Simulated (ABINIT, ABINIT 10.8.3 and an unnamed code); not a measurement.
## Excitons of PtS2 (P-3m1): kernels and approximations

Wanted: excitons and ε₂ of PtS2 (P-3m1), with cost.

Calculated with ABINIT 10.8.3 and the unnamed code; LDA and many-body steps on it, plane waves.

**1. Starting point**

Symmetry: P-3m1, No. 164, trigonal system. Conventional cell: a = 3.549 Å, b = 3.549 Å, c = 5.597 Å, α = 90.00°, β = 90.00°, γ = 120.00°. Nearest to Pt lie 6 S at 2.39 Å. Nearest to S lie 3 Pt at 2.39 Å. Farther neighbours and most contacts between anions are not listed.

The cell and positions are those that the Materials Project relaxed with its own functionals (PBE, PBE+U or r2SCAN), kept fixed. Spin-orbit coupling is left out unless a step names it.

**2. Empty states on the mesh, 3×3×2 mesh, 76 bands**

This step: ABINIT 10.8.3; DFT, LDA, plane waves, norm-conserving pseudopotentials.

The sums over transitions need many empty states on a uniform mesh; this step solves for them.

run.abi reads:

```
acell 3*1.0 Angstrom
rprim 
  3.548742189349 0.000000000014 0.000000000000
  -1.774371094686 3.073300887451 0.000000000000
  0.000000000000 0.000000000000 5.597066540000
ntypat 2
znucl 78 16
natom 3
typat 1 2 2
xred 
  0.000000000000 0.000000000000 0.000000000000
  0.666666666667 0.333333333333 0.779664060000
  0.333333333333 0.666666666667 0.220335940000
pp_dirpath "pseudos"
pseudos "Pt.upf, S.upf"
ecut 34
ngkpt 3 3 2
nshiftk 1
shiftk 0 0 0
kptopt 1
chksymbreak 0
iscf -2
irdden 1
istwfk *1
nband 76
nbdbuf 6
tolwfr 1e-09
nstep 60
prtvol 0
indata_prefix "in"
outdata_prefix "out"
tmpdata_prefix "tmp"
```

Command:

```sh
$ OMP_NUM_THREADS=1 mpirun -n 4 abinit run.abi > log
```

Numbers of over 12 decimals in the logs are rounded to 6 here.

Output:

```text
.Version 10.8.3 of ABINIT. v10.8.2 released Aug 2026.

 Symmetries : space group P-3 m 1 (#164); Bravais hP (primitive hexag.)
[... echo of the input left out ...]
== DATASET  1 ==================================================================
-   mpi_nproc: 4, omp_nthreads: 1 (-1 if OMP is not activated)

--- !DatasetInfo
iteration_state: {dtset: 1, }
dimensions: {natom: 3, nkpt: 6, mband: 76, nsppol: 1, nspinor: 1, nspden: 1, mpw: 3915, }
cutoff_energies: {ecut:  34.0, pawecutdg:  -1.0, }
[...]
1.60829    1.67676    1.69631    1.69631    1.71307    1.71307    1.73809    1.83359
   1.84711    1.85916    1.85916    1.89499    1.89499    1.92389    1.92931    1.92931
   2.01291    2.02072    2.02073    2.06625
 prteigrs : prtvol=0 or 1, do not print more k-points.

== END DATASET(S) ==============================================================
================================================================================

 -outvars: echo values of variables after computation  --------
            nband          76
             nkpt           6
          spgroup         164
 [... the other variables as echoed above ...]

 Calculation completed.
```

It took 20 s on 4 MPI ranks of Arm Neoverse V1, shared host; peak memory 0.28 GiB; 81 s of CPU time.

Numbers from this step:

```yaml
gap: 1.450 eV
k_of_the_valence_top: 0, 0, 0
k_of_the_conduction_bottom: 0.3333, 0.3333, 0
least_direct_gap: 2.302 eV
k_points_computed: 6
lowest_point_of_the_top_converged_band_above_the_valence_top: 45.61 eV
```

On this mesh the gap is 1.450 eV.

The density comes from a self-consistent run that is not shown.

**3. Screening, 3×3×2 mesh, 70 bands, screening to 119.7 eV**

The RPA dielectric matrix is built and inverted for each q.

This step: RPA screening on LDA, plane waves, norm-conserving pseudopotentials.

run.abi: that of step 2 with these lines changed.

```diff
@@ -21,10 +21,11 @@
 chksymbreak 0
-iscf -2
-irdden 1
 istwfk *1
-nband 76
-nbdbuf 6
-tolwfr 1e-09
-nstep 60
-prtvol 0
+occopt 1
+irdwfk 1
+optdriver 3
+nband 70
+ecuteps 4.4
+inclvkb 2
+awtr 1
+symchi 1
 indata_prefix "in"
```

Output:

```text
.Version 10.8.3 of ABINIT. v10.8.2 released Aug 2026.

 Symmetries : space group P-3 m 1 (#164); Bravais hP (primitive hexag.)
[... echo of the input left out ...]
== DATASET  1 ==================================================================
-   mpi_nproc: 4, omp_nthreads: 1 (-1 if OMP is not activated)

--- !DatasetInfo
iteration_state: {dtset: 1, }
dimensions: {natom: 3, nkpt: 6, mband: 70, nsppol: 1, nspinor: 1, nspden: 1, mpw: 3915, }
cutoff_energies: {ecut:  34.0, pawecutdg:  -1.0, }
[...]
--------------------------------------------------------------------------------
[... chi0 elements left out ...]
 For q-point:  0.000010 0.000020 0.000030
  dielectric constant =   9.3719
  dielectric constant without local fields =  11.6956

  Average fulfillment of the sum rule on Im[epsilon] for q-point    1 :     58.95  [%]
[... wings left out ...]
  q-point number  2        q = ( 0.333333, 0.000000, 0.000000) [r.l.u.]
--------------------------------------------------------------------------------
[... chi0 elements left out ...]
  Average fulfillment of the sum rule on Im[epsilon] for q-point    2 :     67.80  [%]

 [... 4 further q-points ...]
```

It took 11 s on 4 MPI ranks; peak memory 0.63 GiB.

Numbers from this step:

* ε∞ with local fields, on this mesh, along the program's q direction: 9.372
* the same without local fields: 11.70
* plasma frequency: 26.03 eV
* plane waves in the screening matrix: 183

Local fields lower ε∞ by 20 %. On a Γ-centred mesh this coarse the value itself is usually too large, while a short band sum pulls it down.

**4. Self-energy, 3×3×2 mesh, 70 bands, screening to 119.7 eV**

The self-energy is evaluated for the states that the input lists, and the levels follow from it, in one-shot runs by the linearised quasiparticle equation.

This step: G0W0 on LDA, plane waves, norm-conserving pseudopotentials.

run.abi: that of step 3 with these lines changed.

```diff
@@ -24,8 +24,17 @@
 irdwfk 1
-optdriver 3
+optdriver 4
 nband 70
+gwcalctyp 0
+ecutsigx 34
+symsigma 1
+nkptgw 2
+kptgw 
+  0.0000000000 0.0000000000 0.0000000000
+  0.3333333333 0.3333333333 0.0000000000
+bdgw 
+  13 17
+  14 17
 ecuteps 4.4
-inclvkb 2
-awtr 1
-symchi 1
+irdscr 1
+ppmodel 1
 indata_prefix "in"
```

Output:

```text
.Version 10.8.3 of ABINIT. v10.8.2 released Aug 2026.

 Symmetries : space group P-3 m 1 (#164); Bravais hP (primitive hexag.)
[... echo of the input left out ...]
== DATASET  1 ==================================================================
-   mpi_nproc: 4, omp_nthreads: 1 (-1 if OMP is not activated)

--- !DatasetInfo
iteration_state: {dtset: 1, }
dimensions: {natom: 3, nkpt: 6, mband: 70, nsppol: 1, nspinor: 1, nspden: 1, mpw: 3915, }
cutoff_energies: {ecut:  34.0, pawecutdg:  -1.0, }
[...]
Band     E0 <VxcDFT>   SigX SigC(E0)      Z dSigC/dE  Sig(E)    E-E0       E
[...]
16   7.063 -16.366 -12.505  -2.639   0.792  -0.262 -15.398   0.968   8.031
       17   7.063 -16.366 -12.505  -2.639   0.792  -0.262 -15.398   0.968   8.031

== END DATASET(S) ==============================================================
================================================================================

 -outvars: echo values of variables after computation  --------
           etotal      0.0000000000E+00
            nband          70
             nkpt           6
          spgroup         164
 [... the other variables as echoed above ...]

 Calculation completed.
```

Elapsed: 4.9 s, on 4 MPI ranks; peak memory 0.45 GiB.

This step gave:

```yaml
g0w0_gap_on_the_points_computed: 2.543 eV
starting_gap_on_the_mesh: 1.450 eV
k_of_the_valence_top: 0, 0, 0
k_of_the_conduction_bottom: 0.3333, 0.3333, 0
least_direct_g0w0_gap_on_the_computed_points: 3.103 eV
```

The gap on the mesh goes from 1.45 eV to 2.54 eV, a correction of +1.09 eV.

The gap opens by 1.093 eV; the next steps shift the empty bands rigidly by 1.093 eV. The least direct G0W0 gap is 3.103 eV, so this shift leaves the direct transitions +0.29 eV off.

**5. Excitons**

Optical absorption needs the electron-hole interaction, solved here in a basis of vertical transitions on the mesh.

This step: Bethe-Salpeter equation on LDA with a scissors shift, plane waves, norm-conserving pseudopotentials.

run.abi: that of step 4 with these lines changed.

```diff
@@ -24,17 +24,17 @@
 irdwfk 1
-optdriver 4
-nband 70
-gwcalctyp 0
-ecutsigx 34
-symsigma 1
-nkptgw 2
-kptgw 
-  0.0000000000 0.0000000000 0.0000000000
-  0.3333333333 0.3333333333 0.0000000000
-bdgw 
-  13 17
-  14 17
-ecuteps 4.4
+optdriver 99
+bs_calctype 1
+mbpt_sciss 1.093 eV
+bs_loband 9
+nband 19
+bs_exchange_term 1
+bs_coulomb_term 11
+bs_coupling 0
+bs_algorithm 1
+bs_freq_mesh 0 9 0.05 eV
+zcut 0.15 eV
+ecuteps 4
+ecutwfn 17
+inclvkb 2
 irdscr 1
-ppmodel 1
 indata_prefix "in"
```

Output:

```text
.Version 10.8.3 of ABINIT. v10.8.2 released Aug 2026.

 Symmetries : space group P-3 m 1 (#164); Bravais hP (primitive hexag.)
[... echo of the input left out ...]
== DATASET  1 ==================================================================
-   mpi_nproc: 4, omp_nthreads: 1 (-1 if OMP is not activated)

--- !DatasetInfo
iteration_state: {dtset: 1, }
dimensions: {natom: 3, nkpt: 6, mband: 19, nsppol: 1, nspinor: 1, nspden: 1, mpw: 1412, }
cutoff_energies: {ecut:  17.0, pawecutdg:  -1.0, }
electrons: {nelect:   3.00000000E+01, charge:   0.00000000E+00, occopt:   1.00000000E+00, tsmear:   1.00000000E-02, }

 Exciton: Calculation of dielectric properties by solving the Bethe-Salpeter equation
 in frequency domain and reciprocal space on a transitions basis set.
 Based on a program developed by L. Reining, V. Olevano, F. Sottile,
 S. Albrecht, and G. Onida. Incorporated in ABINIT by M. Giantomassi.

.Using double precision arithmetic ; gwpc =  8

[... cell and pseudopotentials left out ...]
--------------------------------------------------------------------------------

 ==== K-mesh for the wavefunctions ====
 Number of points in the irreducible wedge :     6
[... list of points left out ...]
 Together with 12 symmetry operations and time-reversal symmetry
 yields    18 points in the full Brillouin Zone.

 ==== Q-mesh for the screening function ====
 Number of points in the irreducible wedge :     6
[... list of points left out ...]
 Together with 12 symmetry operations and time-reversal symmetry
 yields    18 points in the full Brillouin Zone.

 vcoul_init : cutoff-mode = AUXILIARY_FUNCTION
 q-points for optical limit:   1
     1)      0.000010    0.000020    0.000030
 setmesh: FFT mesh size selected  =    15x   15x   30
          total number of points  =         6750

 ==== Fundamental parameters for the solution of the Bethe-Salpeter equation: ====
 Algorithm: Direct diagonalization.
 Dimension of the v, W matrices,  npweps  = 147
 Cutoff for the wavefunctions,    npwwfn  = 1387
 Number of k-points in the IBZ,   nkibz   = 6
 Highest empty band included,     nband   = 19
 === Spin UP ===
 Number of resonant transitions          504
 Lowest occupied state                   9
 Highest occupied state                  15
 Lowest unoccupied state                 16
 Highest unoccupied state                19
 Minimum frequency [eV]           Emin    =   0.00
 Maximum frequency [eV]           Emax    =   9.00
 Frequency step [eV]              dE      =   0.05
 Lorentzian broadening [eV]       eta     =   0.15
 RPA L0 with KS energies and KS wavefunctions
 Scissors operator energy [eV] =          1.09
 Local fields effects (v term) included
 Excitonic effects (W term) included
 Full W_GG' included
 W is read from an external SCR file
 Resonant-only calculation (Hermitian case)

 Calculating epsilon_Macro(q-->0,w), along the following directions:
 q = (  0.924324  0.000000  0.000000) [r.l.u.]
 q = (  0.000000  0.924324  0.000000) [r.l.u.]
 q = (  0.000000  0.000000  1.683370) [r.l.u.]
 q = (  1.067317 -0.533659  0.000000) [r.l.u.]
 q = (  0.000000  0.924324  0.000000) [r.l.u.]
 q = (  0.000000  0.000000  1.683370) [r.l.u.]
 Number of electrons calculated from density =   29.9845; Expected =   30.0000
 average of density, n =  0.072788
 r_s =    1.4858
 omega_plasma =   26.0247 [eV]

. Writing resonant excitonic Hamiltonian on file out_BSR; file size=   0.00 [Gb].
 Direct diagonalization of the resonant excitonic Hamiltonian, Matrix size= 504
. Using LAPACK sequential version.
 Excitonic eigenvalues in eV up to n=   32
   2.85716   2.86266   2.87489   2.98701   2.99073   2.99151   3.01062   3.01299
   3.01970   3.02705   3.03270   3.03678   3.06299   3.13534   3.39424   3.45999
   3.46082   3.46221   3.48125   3.51734   3.52434   3.53567   3.57553   3.59614
   3.60264   3.60466   3.62803   3.64079   3.64157   3.64578   3.64686   3.64726

 First excitonic eigenvalue=    2.86 [eV]
 Last  excitonic eigenvalue=   14.87 [eV]

 GW  direct gap       3.39  0.00 [eV]
 EXC direct gap       2.86  0.00 [eV]
 EXC binding energy   0.54  0.00 [eV]

 Excitonic eigenvalues up to the GW energy gap [eV]
  1 (  2.86  0.00)
  2 (  2.86  0.00)
  3 (  2.87  0.00)
  4 (  2.99  0.00)
  5 (  2.99  0.00)
  6 (  2.99  0.00)
[...]
13 (  3.06  0.00)
 14 (  3.14  0.00)
 15 (  3.39  0.00)

 Macroscopic dielectric function:
 omega [eV] <KS_RPA_nlf>  <GW_RPA_nlf>  <BSE>
   0.0000  10.2628   0.0000   8.0877   0.0000   8.2974   0.0000
   0.0500  10.2649   0.0132   8.0885   0.0051   8.2985   0.0067
   0.1000  10.2715   0.0265   8.0911   0.0102   8.3019   0.0134
   0.1500  10.2824   0.0399   8.0953   0.0153   8.3074   0.0202
   0.2000  10.2978   0.0535   8.1013   0.0205   8.3152   0.0270
   0.2500  10.3177   0.0673   8.1089   0.0257   8.3253   0.0339
   0.3000  10.3421   0.0813   8.1183   0.0309   8.3377   0.0408
   0.3500  10.3712   0.0957   8.1294   0.0362   8.3523   0.0479
   0.4000  10.4051   0.1105   8.1423   0.0416   8.3694   0.0551
   0.4500  10.4440   0.1257   8.1570   0.0471   8.3888   0.0624

 Writing KS-RPA macroscopic dielectric function without local fields to file: out_RPA_NLF_MDF
 Writing GW-RPA macroscopic dielectric function without local fields to file: out_GW_NLF_MDF
 Writing EXC Macroscopic dielectric function to file: out_EXC_MDF

== END DATASET(S) ==============================================================
================================================================================

 -outvars: echo values of variables after computation  --------
           etotal      0.0000000000E+00
            nband          19
             nkpt           6
          spgroup         164
 [... the other variables as echoed above ...]

 Calculation completed.
```

Elapsed: 6.9 s, on 4 MPI ranks; peak memory 0.29 GiB; 27 s of CPU time.

Numbers from this step:

| Property | Result |
| --- | --- |
| direct gap of the transition levels | 3.394 eV |
| transitions in the window | 504 |
| first strong exciton (over a fiftieth of the strongest listed) | 2.987 eV |
| lowest state | 2.857 eV |
| binding of the lowest state below the direct gap | 0.5373 eV |
| Coulomb term of one mesh cell | 0.4229 eV |

The binding is 1.3 times the screened Coulomb term of one mesh cell (0.42 eV), so it is not shown settled.

The lowest state lies at 2.857 eV, 0.537 eV under the direct gap.

Lines within 3 meV are set at the lowest of them, and the highest group, which the list may cut short, is left out. Lines of the exciton spectrum (strongest = 100):

| position (eV) | lines merged | oscillator strength, relative |
| --- | --- | --- |
| 2.857 | 1 | 1.2 |
| 2.863 | 1 | 1.2 |
| 2.875 | 1 | 1.0 |
| 2.987 | 1 | 84 |
| 2.991 | 2 | 92 |
| 3.011 | 2 | 100 |
| 3.020 | 1 | 25 |
| 3.027 | 1 | 46 |
| 3.033 | 1 | 6.3 |
| 3.037 | 1 | 1.3 |
| 3.063 | 1 | 0.5 |
| 3.135 | 1 | 33 |
| 3.394 | 1 | 1.6 |

The ε₂ has structure finer than the step of the table below, so its rows give means over 0.25 eV, whole bins alone (the curve runs from 0 to 9 eV). Peaks (eV: height): BSE 3.000: 17.4, 3.550: 17.7, 3.950: 16.6, 5.750: 5.89, 6.600: 9.78, 7.100: 9.72; no electron-hole interaction 3.400: 18.4, 4.050: 14.7, 4.550: 21.5, 6.950: 10.5, 7.550: 11.0; Kohn-Sham, no shift 2.300: 18.2, 2.950: 14.7, 3.450: 21.6, 5.900: 10.5, 6.450: 11.0.

Mean over the three Cartesian directions of q; broadening 0.15 eV; transition window only. Limits: finite bands, cutoff and mesh; no spin polarisation; d states lean on the start; no spin-orbit coupling; coarse k mesh; exciton not shown settled in the k mesh. ε₂ against photon energy; means over each step:

| photon energy (eV) | BSE | no electron-hole interaction | Kohn-Sham, no shift |
| --- | --- | --- | --- |
| 0.25 | 0.0340 | 0.0258 | 0.0676 |
| 0.50 | 0.0701 | 0.0527 | 0.142 |
| 0.75 | 0.111 | 0.0823 | 0.234 |
| 1.00 | 0.160 | 0.116 | 0.358 |
| 1.25 | 0.223 | 0.157 | 0.548 |
| 1.50 | 0.308 | 0.209 | 0.887 |
| 1.75 | 0.434 | 0.277 | 1.65 |
| 2.00 | 0.640 | 0.375 | 4.33 |
| 2.25 | 1.03 | 0.525 | 14.2 |
| 2.50 | 1.99 | 0.785 | 10.3 |
| 2.75 | 5.72 | 1.32 | 10.2 |
| 3.00 | 14.9 | 2.89 | 13.4 |
| 3.25 | 10.6 | 10.1 | 15.8 |
| 3.50 | 15.8 | 13.8 | 19.4 |
| 3.75 | 15.2 | 8.45 | 14.2 |
| 4.00 | 15.2 | 13.5 | 8.56 |
| 4.25 | 10.0 | 13.4 | 3.78 |
| 4.50 | 8.44 | 20.0 | 2.68 |
| 4.75 | 4.57 | 15.5 | 2.98 |
| 5.00 | 2.86 | 11.6 | 5.34 |
| 5.25 | 2.53 | 4.84 | 6.79 |
| 5.50 | 3.56 | 2.89 | 5.30 |
| 5.75 | 5.38 | 2.74 | 8.08 |
| 6.00 | 4.43 | 4.16 | 8.46 |
| 6.25 | 4.03 | 6.75 | 6.45 |
| 6.50 | 7.70 | 5.93 | 10.2 |
| 6.75 | 6.98 | 6.28 | 9.67 |
| 7.00 | 7.52 | 9.60 | 7.11 |
| 7.25 | 7.71 | 6.17 | 3.17 |
| 7.50 | 5.40 | 9.35 | 2.89 |
| 7.75 | 2.79 | 9.80 | 3.63 |
| 8.00 | 1.74 | 8.71 | 3.10 |
| 8.25 | 2.17 | 4.17 | 3.40 |
| 8.50 | 2.47 | 2.69 | 2.10 |
| 8.75 | 1.67 | 3.55 | 1.91 |

**6. Triplet (no exchange term)**

run.abi: that of step 5 with these lines changed.

```diff
@@ -27,5 +27,5 @@
 mbpt_sciss 1.093 eV
-bs_loband 9
-nband 19
-bs_exchange_term 1
+bs_loband 12
+nband 17
+bs_exchange_term 0
 bs_coulomb_term 11
@@ -33,3 +33,3 @@
 bs_algorithm 1
-bs_freq_mesh 0 9 0.05 eV
+bs_freq_mesh 0 7 0.05 eV
 zcut 0.15 eV
```

Output:

```text
.Version 10.8.3 of ABINIT. v10.8.2 released Aug 2026.

 Symmetries : space group P-3 m 1 (#164); Bravais hP (primitive hexag.)
[... echo of the input left out ...]
== DATASET  1 ==================================================================
-   mpi_nproc: 4, omp_nthreads: 1 (-1 if OMP is not activated)

--- !DatasetInfo
iteration_state: {dtset: 1, }
dimensions: {natom: 3, nkpt: 6, mband: 17, nsppol: 1, nspinor: 1, nspden: 1, mpw: 1412, }
cutoff_energies: {ecut:  17.0, pawecutdg:  -1.0, }
electrons: {nelect:   3.00000000E+01, charge:   0.00000000E+00, occopt:   1.00000000E+00, tsmear:   1.00000000E-02, }

 Exciton: Calculation of dielectric properties by solving the Bethe-Salpeter equation
 in frequency domain and reciprocal space on a transitions basis set.
 Based on a program developed by L. Reining, V. Olevano, F. Sottile,
 S. Albrecht, and G. Onida. Incorporated in ABINIT by M. Giantomassi.

.Using double precision arithmetic ; gwpc =  8

[... cell and pseudopotentials left out ...]
--------------------------------------------------------------------------------

 ==== K-mesh for the wavefunctions ====
 Number of points in the irreducible wedge :     6
[... list of points left out ...]
 Together with 12 symmetry operations and time-reversal symmetry
 yields    18 points in the full Brillouin Zone.

 ==== Q-mesh for the screening function ====
 Number of points in the irreducible wedge :     6
[... list of points left out ...]
 Together with 12 symmetry operations and time-reversal symmetry
 yields    18 points in the full Brillouin Zone.

 vcoul_init : cutoff-mode = AUXILIARY_FUNCTION
 q-points for optical limit:   1
     1)      0.000010    0.000020    0.000030
 setmesh: FFT mesh size selected  =    15x   15x   30
[...]
average of density, n =  0.072788
 r_s =    1.4858
 omega_plasma =   26.0247 [eV]

. Writing resonant excitonic Hamiltonian on file out_BSR; file size=   0.00 [Gb].
 Direct diagonalization of the resonant excitonic Hamiltonian, Matrix size= 144
. Using LAPACK sequential version.
 Excitonic eigenvalues in eV up to n=   32
   2.79372   2.82370   2.84521   2.87549   2.87844   2.94523   2.95298   2.99190
   3.00028   3.00800   3.00997   3.01439   3.02345   3.03999   3.37859   3.39256
   3.41196   3.43276   3.43836   3.44528   3.46559   3.51230   3.52691   3.54914
   3.56635   3.58218   3.59897   3.60229   3.60496   3.60562   3.62663   3.63190

 First excitonic eigenvalue=    2.79 [eV]
 Last  excitonic eigenvalue=    5.99 [eV]

 GW  direct gap       3.39  0.00 [eV]
 EXC direct gap       2.79  0.00 [eV]
 EXC binding energy   0.60  0.00 [eV]

 Excitonic eigenvalues up to the GW energy gap [eV]
  1 (  2.79  0.00)
  2 (  2.82  0.00)
  3 (  2.85  0.00)
[...]
15 (  3.38  0.00)
 16 (  3.39  0.00)

 Macroscopic dielectric function:
 omega [eV] <KS_RPA_nlf>  <GW_RPA_nlf>  <BSE>
   0.0000   7.8869   0.0000   6.0459   0.0000   7.2550   0.0000
   0.0500   7.8889   0.0124   6.0466   0.0046   7.2565   0.0086
   0.1000   7.8950   0.0249   6.0489   0.0092   7.2607   0.0173
[...]
0.4000   8.0203   0.1038   6.0950   0.0374   7.3478   0.0714
   0.4500   8.0568   0.1182   6.1082   0.0424   7.3730   0.0810

 Writing KS-RPA macroscopic dielectric function without local fields to file: out_RPA_NLF_MDF
 Writing GW-RPA macroscopic dielectric function without local fields to file: out_GW_NLF_MDF
 Writing EXC Macroscopic dielectric function to file: out_EXC_MDF

== END DATASET(S) ==============================================================
================================================================================

 -outvars: echo values of variables after computation  --------
           etotal      0.0000000000E+00
            nband          17
             nkpt           6
          spgroup         164
 [... the other variables as echoed above ...]

 Calculation completed.
```

Elapsed: 3.2 s, on 4 MPI ranks; peak memory 0.29 GiB.

The lowest triplet lies at 2.794 eV; without spin-orbit coupling triplets are dark, so no spectrum is read.

(Part 1 of 3 ends here.)

[Paths, hosts, dates, memory and timing lines, banners, echoed tables and standing remarks are left out of the program output.]

[Logs are printed without paths, hosts, clocks, repeated set-up lines and the standing remarks that a program may print on its own settings, such as how far it seeks lower states.]

[Runs of the session that timed out or met a known fault of the program may be left out.]

[Hosts, paths, dates, database ids (printed as entryN), source tags and the programs' standing remarks are cut or masked in the printed files.]

[G0W0 gaps are taken among the corrected bands and points alone; a level outside them can change the order at an edge.]

[Where the unnamed code stands beside ABINIT at settings called matched, ABINIT's density can come from a denser mesh and the files from another edition; pairs whose starting gaps differed by over 0.03 eV were left out, so agreement reads better than it is.]
